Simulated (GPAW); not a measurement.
# GaP (F-43m): dielectric function

Aim: the dielectric function of GaP (F-43m), with and without local fields.

Calculated with GPAW 26.7.0; LDA and many-body steps on it, plane waves.

This is a report of a sequence of runs, with most program output left out.

### Step 1. The structure

The structure is cubic, space group F-43m (No. 216). The conventional cell has a = 5.450 Å, b = 5.450 Å, c = 5.450 Å, α = 90.00°, β = 90.00°, γ = 90.00°. Nearest to Ga lie 4 P at 2.36 Å. Nearest to P lie 4 Ga at 2.36 Å. Farther neighbours are not listed.

As a file:

```
Ga P
1.0
     0.00000    2.72525    2.72525
     2.72525    0.00000    2.72525
     2.72525    2.72525    0.00000
Ga P
1 1
Direct
  0.00000 0.00000 0.00000
  0.25000 0.25000 0.25000
```

The cell and positions come from the Crystallography Open Database and are kept as given unless a step says otherwise.

### Step 2. Empty states on the mesh, 10×10×10 mesh, 53 bands

This step: GPAW 26.7.0; DFT, LDA, plane waves, PAW.

The sums over transitions need many empty states on a uniform mesh; this step solves for them.

run.py reads:

```python
import json
import numpy as np
from gpaw.mpi import world
from gpaw import GPAW

calc = GPAW('gs.gpw').fixed_density(kpts={'size': (10, 10, 10), 'gamma': True},
    nbands=61,
    convergence={'bands': 53},
    txt='nscf.txt')
calc.write('full.gpw', mode='all')
res = {}
kpts = calc.get_ibz_k_points()
res['kpts'] = kpts
res['eigenvalues'] = [calc.get_eigenvalues(kpt=k) for k in range(len(kpts))]
res['n_electrons'] = calc.get_number_of_electrons()

if world.rank == 0:
    with open('result.json', 'w') as f:
        json.dump(res, f, default=lambda x: x.tolist())
```

Command:

```sh
$ mpirun -n 8 gpaw python run.py
```

The job ended after 5.5 s (8 MPI ranks of Intel Xeon 6975P-C (Granite Rapids), shared host; peak memory 1.3 GiB).

Numbers from this step:

- gap: 1.479 eV
- k of the valence top: 0, 0, 0
- k of the conduction bottom: 0.4, 0.4, 0
- least direct gap: 1.687 eV
- k points computed: 47
- lowest point of the top converged band, above the valence top: 50.8535 eV

On this mesh the gap is 1.479 eV.

### Step 3. RPA response

The response function is computed on a frequency grid, with local fields up to the given cutoff.

This step: linear response, RPA, on LDA, plane waves, PAW.

run.py reads:

```python
import json
import numpy as np
from gpaw.mpi import world
from gpaw.response.df import DielectricFunction

df = DielectricFunction('full.gpw',
    ecut=50,
    nbands=53,
    eta=0.2,
    frequencies={'type': 'nonlinear', 'domega0': 0.05, 'omega2': 10.0},
    intraband=False,
    txt='df.txt')
res = {'optical': {}, 'eels': []}
for d in 'x':
    y0, y = df.get_dielectric_function(direction=d, xc='RPA', filename=None)
    res['optical'][d] = [y0.real, y0.imag, y.real, y.imag]
res['w'] = df.get_frequencies()
for q_c in [[0.1, 0, 0], [0.2, 0, 0], [0.5, 0, 0], [0.8, 0, 0], [1.2, 0, 0]]:
    res['eels'].append(df.get_eels_spectrum(q_c=q_c, xc='RPA', filename=None))

if world.rank == 0:
    with open('result.json', 'w') as f:
        json.dump(res, f, default=lambda x: x.tolist())
```

Command:

```sh
$ mpirun -n 8 gpaw python run.py
```

Elapsed: 6 s, on 8 MPI ranks; peak memory 1.9 GiB; 45 s of CPU time.

This step gave:

| Property | Result |
| --- | --- |
| ε at zero frequency | 10.57 |
| the same without local fields | 11.51 |

The static value is 10.57.

The ε₂ has structure finer than the step of the table below, so its rows give means over 1 eV, whole bins alone (the curve runs from 0 to 39.8 eV). Peaks (eV: height): xx, no local fields 4.4: 26.0, 5.4: 16.8; xx, local fields 4.4: 23.1, 5.4: 14.3.

RPA, broadening 0.2 eV. Table of ε₂ by photon energy; means over each step:

| photon energy (eV) | xx, no local fields | xx, local fields |
| --- | --- | --- |
| 1 | 0.499 | 0.473 |
| 2 | 3.07 | 2.93 |
| 3 | 10.1 | 9.41 |
| 4 | 19.3 | 16.4 |
| 5 | 15.0 | 12.9 |
| 6 | 9.21 | 8.69 |
| 7 | 4.55 | 4.28 |
| 8 | 3.11 | 2.96 |
| 9 | 2.06 | 2.11 |
| 10 | 1.54 | 1.62 |
| 11 | 0.976 | 1.16 |
| 12 | 0.674 | 0.787 |
| 13 | 0.493 | 0.602 |
| 14 | 0.391 | 0.495 |
| 15 | 0.262 | 0.365 |
| 16 | 0.247 | 0.313 |
| 17 | 0.181 | 0.330 |
| 18 | 0.130 | 0.244 |
| 19 | 0.103 | 0.205 |
| 20 | 0.0812 | 0.153 |
| 21 | 0.0723 | 0.123 |
| 22 | 0.0636 | 0.117 |
| 23 | 0.0538 | 0.110 |
| 24 | 0.0486 | 0.0962 |
| 25 | 0.0400 | 0.0826 |
| 26 | 0.0334 | 0.0688 |
| 27 | 0.0303 | 0.0627 |
| 28 | 0.0302 | 0.0613 |
| 29 | 0.0249 | 0.0498 |
| 30 | 0.0193 | 0.0365 |
| 31 | 0.0195 | 0.0337 |
| 32 | 0.0185 | 0.0335 |
| 33 | 0.0146 | 0.0281 |
| 34 | 0.0120 | 0.0200 |
| 35 | 0.0114 | 0.0176 |
| 36 | 0.0102 | 0.0142 |
| 37 | 0.00970 | 0.0121 |
| 38 | 0.0102 | 0.0115 |
| 39 | 0.0114 | 0.0132 |

The loss function, xx has structure finer than the step of the table below, so its rows give means over 1 eV, whole bins alone (the curve runs from 0 to 39.8 eV). Peaks (eV: height): 16.2: 3.44, 17.6: 3.47.

Optical limit, local fields. The loss function, xx by energy loss; means over each step:

| energy loss (eV) | loss function, xx |
| --- | --- |
| 1 | 0.00337 |
| 2 | 0.0121 |
| 3 | 0.0371 |
| 4 | 0.0427 |
| 5 | 0.0783 |
| 6 | 0.0832 |
| 7 | 0.139 |
| 8 | 0.193 |
| 9 | 0.234 |
| 10 | 0.332 |
| 11 | 0.389 |
| 12 | 0.556 |
| 13 | 0.794 |
| 14 | 1.28 |
| 15 | 2.08 |
| 16 | 3.09 |
| 17 | 2.97 |
| 18 | 3.04 |
| 19 | 2.34 |
| 20 | 1.48 |
| 21 | 0.796 |
| 22 | 0.577 |
| 23 | 0.461 |
| 24 | 0.351 |
| 25 | 0.266 |
| 26 | 0.201 |
| 27 | 0.162 |
| 28 | 0.148 |
| 29 | 0.115 |
| 30 | 0.0782 |
| 31 | 0.0669 |
| 32 | 0.0636 |
| 33 | 0.0518 |
| 34 | 0.0350 |
| 35 | 0.0296 |
| 36 | 0.0230 |
| 37 | 0.0190 |
| 38 | 0.0174 |
| 39 | 0.0195 |

The -Im 1/eps(q) has structure finer than the step of the table below, so its rows give means over 2 eV, whole bins alone (the curve runs from 0 to 39.8 eV). Peaks (eV: height): q = 0.200 1/A 17.8: 3.59; q = 0.399 1/A 17.8: 3.43; q = 0.998 1/A 21.8: 2.40; q = 1.597 1/A 25.0: 1.12; q = 2.396 1/A 28.6: 0.374, 34.2: 0.449.

RPA, local fields; q along the first reciprocal vector. The -Im 1/eps(q) by energy loss; means over each step:

| energy loss (eV) | q = 0.200 1/A | q = 0.399 1/A | q = 0.998 1/A | q = 1.597 1/A | q = 2.396 1/A |
| --- | --- | --- | --- | --- | --- |
| 2 | 0.00723 | 0.00514 | 0.00370 | 0.00301 | 0.00217 |
| 4 | 0.0436 | 0.0361 | 0.0207 | 0.0296 | 0.0235 |
| 6 | 0.0970 | 0.0823 | 0.0644 | 0.0691 | 0.0604 |
| 8 | 0.171 | 0.173 | 0.115 | 0.113 | 0.0904 |
| 10 | 0.306 | 0.272 | 0.191 | 0.147 | 0.106 |
| 12 | 0.512 | 0.480 | 0.299 | 0.174 | 0.109 |
| 14 | 1.16 | 0.965 | 0.461 | 0.249 | 0.126 |
| 16 | 2.66 | 2.12 | 0.783 | 0.301 | 0.124 |
| 18 | 3.21 | 3.21 | 1.25 | 0.400 | 0.171 |
| 20 | 1.61 | 1.89 | 1.78 | 0.594 | 0.249 |
| 22 | 0.590 | 0.740 | 2.11 | 0.895 | 0.282 |
| 24 | 0.302 | 0.369 | 1.13 | 1.06 | 0.295 |
| 26 | 0.191 | 0.198 | 0.420 | 1.02 | 0.345 |
| 28 | 0.128 | 0.114 | 0.188 | 0.796 | 0.355 |
| 30 | 0.0604 | 0.0652 | 0.135 | 0.470 | 0.318 |
| 32 | 0.0436 | 0.0507 | 0.0923 | 0.310 | 0.329 |
| 34 | 0.0366 | 0.0446 | 0.0797 | 0.249 | 0.428 |
| 36 | 0.0331 | 0.0374 | 0.0683 | 0.174 | 0.358 |
| 38 | 0.0294 | 0.0299 | 0.0469 | 0.116 | 0.238 |

### Step 4. ALDA response

This step: linear response, ALDA, on LDA, plane waves, PAW.

Changes to run.py since step 3:

```diff
@@ -14,7 +14,7 @@
 for d in 'x':
-    y0, y = df.get_dielectric_function(direction=d, xc='RPA', filename=None)
+    y0, y = df.get_dielectric_function(direction=d, xc='ALDA', filename=None)
     res['optical'][d] = [y0.real, y0.imag, y.real, y.imag]
 res['w'] = df.get_frequencies()
-for q_c in [[0.1, 0, 0], [0.2, 0, 0], [0.5, 0, 0], [0.8, 0, 0], [1.2, 0, 0]]:
-    res['eels'].append(df.get_eels_spectrum(q_c=q_c, xc='RPA', filename=None))
+for q_c in [[0.5, 0, 0]]:
+    res['eels'].append(df.get_eels_spectrum(q_c=q_c, xc='ALDA', filename=None))
```

Command:

```sh
$ mpirun -n 8 gpaw python run.py
```

Wall time 4.1 s (8 MPI ranks); peak memory 1.8 GiB.

Numbers from this step:

| Quantity | Value |
| --- | --- |
| ε at zero frequency | 11.21 |
| the same without local fields | 11.51 |

The static value is 11.21.

### Step 5. RPA response, local-field cutoff (10×10×10 mesh, 53 bands, screening to 15 eV, broadening 0.2 eV)

This step: linear response, RPA, on LDA, plane waves, PAW.

Changes to run.py since step 4:

```diff
@@ -6,3 +6,3 @@
 df = DielectricFunction('full.gpw',
-    ecut=50,
+    ecut=15,
     nbands=53,
@@ -14,3 +14,3 @@
 for d in 'x':
-    y0, y = df.get_dielectric_function(direction=d, xc='ALDA', filename=None)
+    y0, y = df.get_dielectric_function(direction=d, xc='RPA', filename=None)
     res['optical'][d] = [y0.real, y0.imag, y.real, y.imag]
@@ -18,3 +18,3 @@
 for q_c in [[0.5, 0, 0]]:
-    res['eels'].append(df.get_eels_spectrum(q_c=q_c, xc='ALDA', filename=None))
+    res['eels'].append(df.get_eels_spectrum(q_c=q_c, xc='RPA', filename=None))
```

Command:

```sh
$ mpirun -n 8 gpaw python run.py
```

Run time: 3.5 s. Hardware: 8 MPI ranks; peak memory 1.1 GiB.

This step gave:

```
ε at zero frequency           : 11.51
the same without local fields : 11.51
```

The static value is 11.51.

### Step 6. RPA response, fewer bands (10×10×10 mesh, 6 bands, screening to 50 eV, broadening 0.2 eV)

Changes to run.py since step 5:

```diff
@@ -6,4 +6,4 @@
 df = DielectricFunction('full.gpw',
-    ecut=15,
-    nbands=53,
+    ecut=50,
+    nbands=6,
     eta=0.2,
@@ -17,3 +17,3 @@
 res['w'] = df.get_frequencies()
-for q_c in [[0.5, 0, 0]]:
+for q_c in []:
     res['eels'].append(df.get_eels_spectrum(q_c=q_c, xc='RPA', filename=None))
```

Command:

```sh
$ mpirun -n 8 gpaw python run.py
```

Wall time 3 s (8 MPI ranks); peak memory 1.1 GiB.

Numbers from this step:

| Item | Value |
| --- | --- |
| ε at zero frequency | 9.850 |
| the same without local fields | 10.42 |

### Step 7. RPA response, scissors (10×10×10 mesh, 53 bands, screening to 50 eV, broadening 0.2 eV)

Changes to run.py since step 6:

```diff
@@ -7,3 +7,3 @@
     ecut=50,
-    nbands=6,
+    nbands=53,
     eta=0.2,
@@ -11,2 +11,3 @@
     intraband=False,
+    eshift=0.5,
     txt='df.txt')
```

Command:

```sh
$ mpirun -n 8 gpaw python run.py
```

Wall time 3.3 s (8 MPI ranks); peak memory 1.1 GiB; 24 s of CPU time.

This step gave:

```yaml
eps_at_zero_frequency: 9.533
the_same_without_local_fields: 10.35
```

The static value is 9.53.

The ε₂ has structure finer than the step of the table below, so its rows give means over 1 eV, whole bins alone (the curve runs from 0 to 39.8 eV). Peaks (eV: height): xx, no local fields 4.8: 27.3, 5.8: 16.3; xx, local fields 4.8: 22.9, 6.0: 14.1.

RPA, broadening 0.2 eV. Table of ε₂ by photon energy; means over each step:

| photon energy (eV) | xx, no local fields | xx, local fields |
| --- | --- | --- |
| 1 | 0.249 | 0.230 |
| 2 | 1.25 | 1.20 |
| 3 | 6.97 | 6.66 |
| 4 | 13.2 | 11.6 |
| 5 | 19.1 | 16.5 |
| 6 | 13.3 | 11.8 |
| 7 | 5.90 | 5.58 |
| 8 | 3.65 | 3.53 |
| 9 | 2.64 | 2.59 |
| 10 | 1.68 | 1.71 |
| 11 | 1.23 | 1.42 |
| 12 | 0.787 | 0.951 |
| 13 | 0.604 | 0.722 |
| 14 | 0.437 | 0.527 |
| 15 | 0.324 | 0.447 |
| 16 | 0.249 | 0.334 |
| 17 | 0.229 | 0.339 |
| 18 | 0.143 | 0.281 |
| 19 | 0.118 | 0.234 |
| 20 | 0.0928 | 0.182 |
| 21 | 0.0752 | 0.132 |
| 22 | 0.0686 | 0.124 |
| 23 | 0.0594 | 0.119 |
| 24 | 0.0517 | 0.104 |
| 25 | 0.0445 | 0.0900 |
| 26 | 0.0369 | 0.0792 |
| 27 | 0.0313 | 0.0653 |
| 28 | 0.0308 | 0.0644 |
| 29 | 0.0286 | 0.0585 |
| 30 | 0.0215 | 0.0428 |
| 31 | 0.0195 | 0.0349 |
| 32 | 0.0194 | 0.0347 |
| 33 | 0.0173 | 0.0327 |
| 34 | 0.0128 | 0.0236 |
| 35 | 0.0119 | 0.0192 |
| 36 | 0.0109 | 0.0163 |
| 37 | 0.0101 | 0.0132 |
| 38 | 0.00962 | 0.0115 |
| 39 | 0.0113 | 0.0127 |

### Step 8. RPA response, more bands than the file holds (10×10×10 mesh, 159 bands, screening to 30 eV, broadening 0.2 eV)

Changes to run.py since step 7:

```diff
@@ -6,4 +6,4 @@
 df = DielectricFunction('full.gpw',
-    ecut=50,
-    nbands=53,
+    ecut=30,
+    nbands=159,
     eta=0.2,
@@ -11,3 +11,2 @@
     intraband=False,
-    eshift=0.5,
     txt='df.txt')
```

Command:

```sh
$ mpirun -n 8 gpaw python run.py
```

It took 12 s on 8 MPI ranks; peak memory 1.1 GiB.

The run stopped with an error after 12 s.

The fault put into this input: more bands than the file holds.

### Step 9. The runs together

Times are wall times on 8 MPI ranks of Intel Xeon 6975P-C (Granite Rapids), shared host, good to a factor of about two.

| run | ε(0) | without local fields | time |
| --- | --- | --- | --- |
| RPA response | 10.57 | 11.51 | 6 s |
| ALDA response | 11.21 | 11.51 | 4.1 s |
| RPA response, local-field cutoff (10×10×10 mesh, 53 bands, screening to 15 eV, broadening 0.2 eV) | 11.51 | 11.51 | 3.5 s |
| RPA response, fewer bands (10×10×10 mesh, 6 bands, screening to 50 eV, broadening 0.2 eV) | 9.85 | 10.42 | 3 s |
| RPA response, scissors (10×10×10 mesh, 53 bands, screening to 50 eV, broadening 0.2 eV) | 9.53 | 10.35 | 3.3 s |

### Step 10. Summary of results

- RPA response: ε(0) 10.57
- ALDA response: ε(0) 11.21
- RPA response, local-field cutoff (10×10×10 mesh, 53 bands, screening to 15 eV, broadening 0.2 eV): ε(0) 11.51
- RPA response, fewer bands (10×10×10 mesh, 6 bands, screening to 50 eV, broadening 0.2 eV): ε(0) 9.85
- RPA response, scissors (10×10×10 mesh, 53 bands, screening to 50 eV, broadening 0.2 eV): ε(0) 9.53

In the optical limit the electronic ε(0) is 10.57, against 11.51 without local fields. ALDA response: ε(0) = 11.21. RPA response, local-field cutoff (10×10×10 mesh, 53 bands, screening to 15 eV, broadening 0.2 eV): ε(0) = 11.51. RPA response, fewer bands (10×10×10 mesh, 6 bands, screening to 50 eV, broadening 0.2 eV): ε(0) = 9.85. RPA response, scissors (10×10×10 mesh, 53 bands, screening to 50 eV, broadening 0.2 eV): ε(0) = 9.53. ε(0) converges slowly with a Γ-centred mesh, and this one is not shown settled. Unless a shift is named, the levels are those of the density functional, and only a kernel with a long-range part can bind an exciton.

[Paths, hosts, dates, memory and timing lines, banners, echoed tables and standing remarks are left out of the program output.]

[Logs are printed without paths, hosts, clocks, repeated set-up lines and the standing remarks that a program may print on its own settings, such as how far it seeks lower states.]

[Runs of the session that timed out or met a known fault of the program may be left out.]

[Hosts, paths, dates, database ids (printed as entryN), source tags and the programs' standing remarks are cut or masked in the printed files.]
